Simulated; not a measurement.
# Optical response of PbSe (Clausthalite), part 2 of 2

Aim: the dielectric function of PbSe (Clausthalite), and the optical constants that follow from it.

DFT, PBE, plane-wave PAW, default files, scalar-relativistic, independent-particle optical response without local fields.

So far. Step 2 (Ground state and bands): There is a gap, 0.29 eV on the path, so no carriers' term is needed. The cell is left with a pressure of 2.4 GPa, as it stands unrelaxed at this level.

### Step 3. Spectrum

With the density converged, the vertical transitions are summed over the zone.

This step: DFT, PBE, plane-wave PAW, default files, scalar-relativistic, independent-particle optical response without local fields.

File input.yaml:

```yaml
crystal:
  lattice:
    - [0.0, 3.06065, 3.06065]
    - [3.06065, 0.0, 3.06065]
    - [3.06065, 3.06065, 0.0]
  atoms:
    - { symbol: Pb, position: [0.0, 0.0, 0.0] }
    - { symbol: Se, position: [0.5, 0.5, 0.5] }
kpoints:
  mp_grid: { grid: [7, 7, 7] }
scf:
  occupations: { method: gaussian, width: 0.02 }
hamiltonian:
  xc: pbe
  pseudopotentials: { kind: paw }
output:
  optics:
    e_range: [0, 14]
    de: 0.05
    sigma: 0.1
    nscf_kmesh: { grid: [6, 6, 6] }
    bands: { spectra_wanted_up_to: 14 }
```

Run with:

```
dft run input.yaml --threads 4 --pin off --max-ram 8192MiB --backend cpu --events-out ev --progress --plain --runs-dir out
```

Numbers of over 12 decimals in the logs are rounded to 6 here.

The program printed:

```text
[...]
Crystal: 2 atoms, lattice volume = 57.342 Å³
Basis set: ecut = 420 eV, 1139 PW (Γ)
Bands: 19, of which v1, the nominal top of the filled ones, is band 15 counted from 1 (14 counted from 0)
Symmetry: 48 space group operations
[...]
k-points: 20 of 343
[...]
SCF iter   1: F=—  HF=-17376.605459 eV  |F-HF|=—  |Δ(HF+E_count)|=         —  Δρ=5.22e-4  dr2=1.43e-4  ethr=1.77e-3  ⟨swp⟩=6.2  Hψ=1841  notcnv=0
[...]
SCF iter   8: F=-17376.604855 eV  HF=-17376.604855 eV  |F-HF|=0.00e0  |Δ(HF+E_count)|=  8.00e-10  Δρ=6.52e-8  dr2=1.90e-12  ethr=1.00e-12  ⟨swp⟩=2.0  Hψ=1395  notcnv=0
SCF 1 converged in 8 iterations: F = -17376.604855 eV  dr2 = 1.90e-12
[...]
NSCF: frozen V_eff on 16 k-points
[...]
output.optics: what the bands over the 35 summed would add to eps1, eps2 and the energy-loss function is held between a lower and an upper bound (8 Lanczos steps). eps1, eps2 and their loss function (loss_summed_bands) are given on every row as the summed bands alone make them. Along an axis, on a row where the two bounds hold the loss function to about 1 % of the greater of itself and 0.5 % of |1/eps|, its cell (loss_completed) is given, with the completed eps1 and eps2 that it is formed of (a cell that is left empty reads nan in the table and null in the record). The two bounds hold it so along every axis on all 281 rows up to 14.000 eV. [rest of the remark cut]
SCF converged after 8 iterations
Free energy (F): -17376.604855 eV
[...]
Internal energy: -17376.604855 eV  (E = F + TS)
E sigma→0 (E₀):  -17376.604855 eV
Fermi energy:    9.211750 eV
[...]
--- Band table (eV; the first three rows and the last of 20) ---
  k-point 0: bands = [... 11 lower, 2.7320, 7.1460, 7.1460, 7.1460, 13.7410, 13.7410, 13.7410, 15.5503]
  k-point 1: bands = [... 11 lower, 2.2295, 7.1996, 7.1996, 7.4963, 12.4564, 12.9069, 12.9069, 15.3537]
  k-point 2: bands = [... 11 lower, 1.2002, 7.3522, 7.3522, 8.1443, 10.8201, 11.6518, 11.6518, 15.7589]
  k-point 19: bands = [... 11 lower, 0.9428, 4.6795, 5.3444, 7.9616, 11.1147, 13.5522, 14.1539, 16.0023]
```

Run time: 4.2 s. Hardware: 4 threads of Intel Xeon Platinum 8259CL at 2.50GHz (Skylake/Cascade Lake), shared host; peak memory 0.66 GiB; 14 s of CPU time.

This step gave:

```
electronic dielectric constant ε∞, mean over x, y and z (by symmetry where fewer were run)                                                          : 22.87
absorption onset, first axis (α over 10⁴ cm⁻¹, or the direct gap if that lies higher)                                                               : 0.5434 eV
main peak of Im epsilon, first axis                                                                                                                 : 2.537 eV
photocurrent from vertical transitions in a film 500 nm thick on a perfect mirror (two passes), AM1.5G, no front reflection, all carriers collected : 64.31 mA/cm²
least direct gap on the mesh                                                                                                                        : 0.2870 eV
bands summed                                                                                                                                        : 35
spectra valid up to                                                                                                                                 : 22.16 eV
program's estimate of the k-sum error in Im epsilon                                                                                                 : 0.84 %
electrons in the f-sum                                                                                                                              : 16.04
```

Im ε, any direction against photon energy; read off at these points:

photon energy (eV), Im ε, any direction and a bar:
```
      0.0        0.0 
      0.5        1.7 #
      1.0        4.3 ##
      1.5       10.9 ######
      2.0       24.6 ##############
      2.5       52.1 ##############################
      3.0       24.1 ##############
      3.5       14.8 #########
      4.0        8.2 #####
      4.5        5.0 ###
      5.0        3.4 ##
      5.5        2.8 ##
      6.0        2.5 #
      6.5        2.7 ##
      7.0        4.2 ##
      7.5        2.9 ##
      8.0        4.8 ###
      8.5        2.9 ##
      9.0        2.1 #
      9.5        2.2 #
     10.0        2.2 #
     10.5        1.8 #
     11.0        1.6 #
     11.5        1.4 #
     12.0        1.2 #
     12.5        1.0 #
     13.0        0.8 
     13.5        0.6 
     14.0        0.4
```

The Re ε, any direction by photon energy:

photon energy (eV), Re ε, any direction and a bar from the least value:
```
      0.0       22.9 #######################
      0.5       24.2 ########################
      1.0       26.7 #########################
      1.5       30.5 ############################
      2.0       34.2 ##############################
      2.5       11.7 ################
      3.0      -14.4 
      3.5      -10.8 ##
      4.0       -9.1 ###
      4.5       -6.4 #####
      5.0       -4.3 ######
      5.5       -2.4 #######
      6.0       -1.5 ########
      6.5       -0.3 #########
      7.0       -0.8 ########
      7.5        0.4 #########
      8.0       -0.9 ########
      8.5       -1.5 ########
      9.0       -0.9 ########
      9.5       -1.1 ########
     10.0       -1.1 ########
     10.5       -1.0 ########
     11.0       -0.8 ########
     11.5       -0.8 ########
     12.0       -0.7 ########
     12.5       -0.6 ########
     13.0       -0.5 #########
     13.5       -0.5 #########
     14.0       -0.2 #########
```

The loss function −Im 1/ε at q → 0, any direction by energy loss; read off at these points:

energy loss (eV), loss function −Im 1/ε at q → 0, any direction and a bar:
```
    0.000       0.00 
    0.250       0.00 
    0.500       0.00 
    0.750       0.00 
    1.000       0.01 
    1.250       0.01 
    1.500       0.01 
    1.750       0.01 
    2.000       0.01 
    2.250       0.02 
    2.500       0.02 
    2.750       0.02 
    3.000       0.03 #
    3.250       0.04 #
    3.500       0.04 #
    3.750       0.05 #
    4.000       0.05 #
    4.250       0.06 #
    4.500       0.08 #
    4.750       0.09 ##
    5.000       0.11 ##
    5.250       0.15 ###
    5.500       0.20 ####
    5.750       0.23 ####
    6.000       0.30 #####
    6.250       0.36 ######
    6.400       0.38 #######
    6.500       0.37 ######
    6.750       0.32 ######
    7.000       0.23 ####
    7.250       0.37 ######
    7.350       0.40 #######
    7.500       0.34 ######
    7.750       0.25 ####
    8.000       0.20 ###
    8.250       0.23 ####
    8.500       0.27 #####
    8.750       0.30 #####
    9.000       0.40 #######
    9.250       0.34 ######
    9.500       0.37 ######
    9.750       0.41 #######
   10.000       0.37 ######
   10.250       0.41 #######
   10.500       0.43 #######
   10.750       0.47 ########
   11.000       0.50 #########
   11.250       0.52 #########
   11.500       0.56 ##########
   11.750       0.60 ##########
   12.000       0.65 ###########
   12.250       0.65 ###########
   12.500       0.72 ############
   12.750       0.81 ##############
   13.000       0.85 ###############
   13.250       0.94 ################
   13.500       0.99 #################
   13.750       1.32 #######################
   14.000       1.74 ##############################
```

The reflectivity at normal incidence, any direction has structure finer than the step of the table below, so its rows give means over 0.5 eV, whole bins alone (the curve runs from 0 to 14 eV). Peaks (eV: height): 2.80: 71.1, 7.10: 37.5, 8.20: 41.4, 13.55: 40.4.

Table of reflectivity at normal incidence, any direction by photon energy; means over each step:

```
photon energy (eV)  reflectivity at normal incidence, any direction (%)
               0.5                                                 44.0
               1.0                                                 46.0
               1.5                                                 49.6
               2.0                                                 55.6
               2.5                                                 65.2
               3.0                                                 69.5
               3.5                                                 67.0
               4.0                                                 68.2
               4.5                                                 66.0
               5.0                                                 61.0
               5.5                                                 50.1
               6.0                                                 39.7
               6.5                                                 26.3
               7.0                                                 31.1
               7.5                                                 23.4
               8.0                                                 34.9
               8.5                                                 39.6
               9.0                                                 34.2
               9.5                                                 34.1
              10.0                                                 34.5
              10.5                                                 35.6
              11.0                                                 34.6
              11.5                                                 35.1
              12.0                                                 34.2
              12.5                                                 35.9
              13.0                                                 35.3
              13.5                                                 38.5
```

The refractive index n and extinction k by photon energy:

| photon energy (eV) | n | k |
| --- | --- | --- |
| 0.0 | 4.78 | 0 |
| 0.5 | 4.92 | 0.168 |
| 1.0 | 5.18 | 0.414 |
| 1.5 | 5.61 | 0.971 |
| 2.0 | 6.17 | 1.99 |
| 2.5 | 5.70 | 4.56 |
| 3.0 | 2.61 | 4.61 |
| 3.5 | 1.93 | 3.81 |
| 4.0 | 1.25 | 3.27 |
| 4.5 | 0.925 | 2.70 |
| 5.0 | 0.772 | 2.21 |
| 5.5 | 0.799 | 1.75 |
| 6.0 | 0.836 | 1.48 |
| 6.5 | 1.11 | 1.22 |
| 7.0 | 1.30 | 1.60 |
| 7.5 | 1.30 | 1.12 |
| 8.0 | 1.40 | 1.70 |
| 8.5 | 0.944 | 1.56 |
| 9.0 | 0.835 | 1.27 |
| 9.5 | 0.820 | 1.32 |
| 10.0 | 0.811 | 1.33 |
| 10.5 | 0.718 | 1.22 |
| 11.0 | 0.682 | 1.14 |
| 11.5 | 0.626 | 1.08 |
| 12.0 | 0.577 | 0.998 |
| 12.5 | 0.502 | 0.947 |
| 13.0 | 0.477 | 0.871 |
| 13.5 | 0.382 | 0.801 |
| 14.0 | 0.366 | 0.610 |

From ε follow the optical constants at some laser and lamp lines:

```csv
wavelength (nm),n,k,R (%),1/α
1550,5.05,0.291,44.9,423 nm
1064,5.30,0.555,47.0,153 nm
633,6.13,1.859,54.8,27 nm
532,6.21,3.516,61.4,12 nm
405,2.47,4.463,69.1,7.2 nm
365,2.04,3.868,66.3,7.5 nm
193,1.04,1.224,26.4,13 nm
```

A polished face would reflect 60 % of daylight and look faintly blue (CIE x = 0.295, y = 0.312 under D65).

The f-sum over the summed bands holds 16.0 of the cell's 30 electrons outside the frozen cores, 22 of which lie in bands more than 12 eV below the Fermi level, whose transitions come at higher energies. Up to 14 eV the strength has a mean oscillator energy of 3.2 eV, well above the main peak, so higher transitions carry much of it.

### Step 4. What came out

* gap on the path: 0.287 eV
* least direct gap on the path: 0.287 eV
* electronic dielectric constant ε∞, mean over x, y and z (by symmetry where fewer were run) (independent particles): 22.9
* absorption onset, first axis (α over 10⁴ cm⁻¹, or the direct gap if that lies higher): 0.543 eV
* main peak of Im epsilon, first axis: 2.54 eV
* photocurrent from vertical transitions in a film 500 nm thick on a perfect mirror (two passes), AM1.5G, no front reflection, all carriers collected: 64.3 mA/cm²

**Reading.** At this level (PBE, independent particles) PbSe has ε∞ = 22.9 and n = 5.05 at 1550 nm; absorption sets in near 0.5 eV, and Im ε peaks at 2.5 eV. The gap on the path is direct, 0.29 eV. The absorption coefficient passes 10⁴ cm⁻¹ at 0.54 eV, in the infrared, so it absorbs across the visible. Distinct maxima of Im ε, read by a parabola through the highest points, lie at 2.54 eV (52) and 7.99 eV (4.8). The f-sum over the summed bands holds 16.0 of the cell's 30 electrons outside the frozen cores, 22 of which lie in bands more than 12 eV below the Fermi level, whose transitions come at higher energies. Up to 14 eV the strength has a mean oscillator energy of 3.2 eV, well above the main peak, so higher transitions carry much of it. A polished face would reflect 60 % of daylight and look faintly blue (CIE x = 0.295, y = 0.312 under D65). Excitons and phonon-assisted transitions are missing, and so are local fields; PBE gaps are as a rule too small, which pulls the onset down and ε∞ up, while the missing spin-orbit coupling works the other way with such heavy atoms. In the base run ε includes the program's bounded estimate of what the bands above those summed add. Spin-orbit coupling is left out although heavy atoms are present.

Calculation against experiment:

```
                 quantity  measured              PBE
band gap (least gap) (eV)      0.24  0.29 (+0.05 eV)
```

Measured values from pmc:9296461 (2022).

**Verdict.** The band gap is off by +0.05 eV. An optical gap can lie under the band gap by the exciton's binding. Spin-orbit coupling, left out here, can change the gap with such heavy elements. Zero-point and thermal motion shift the measured gap. No cell relaxation is part of this session.

[Logs are printed without paths, hosts, clocks, repeated set-up lines and the standing remarks that a program may print on its own settings, such as how far it seeks lower states.]

[Hosts, paths, dates, database ids (printed as entryN), source tags and the programs' standing remarks are cut or masked in the printed files.]
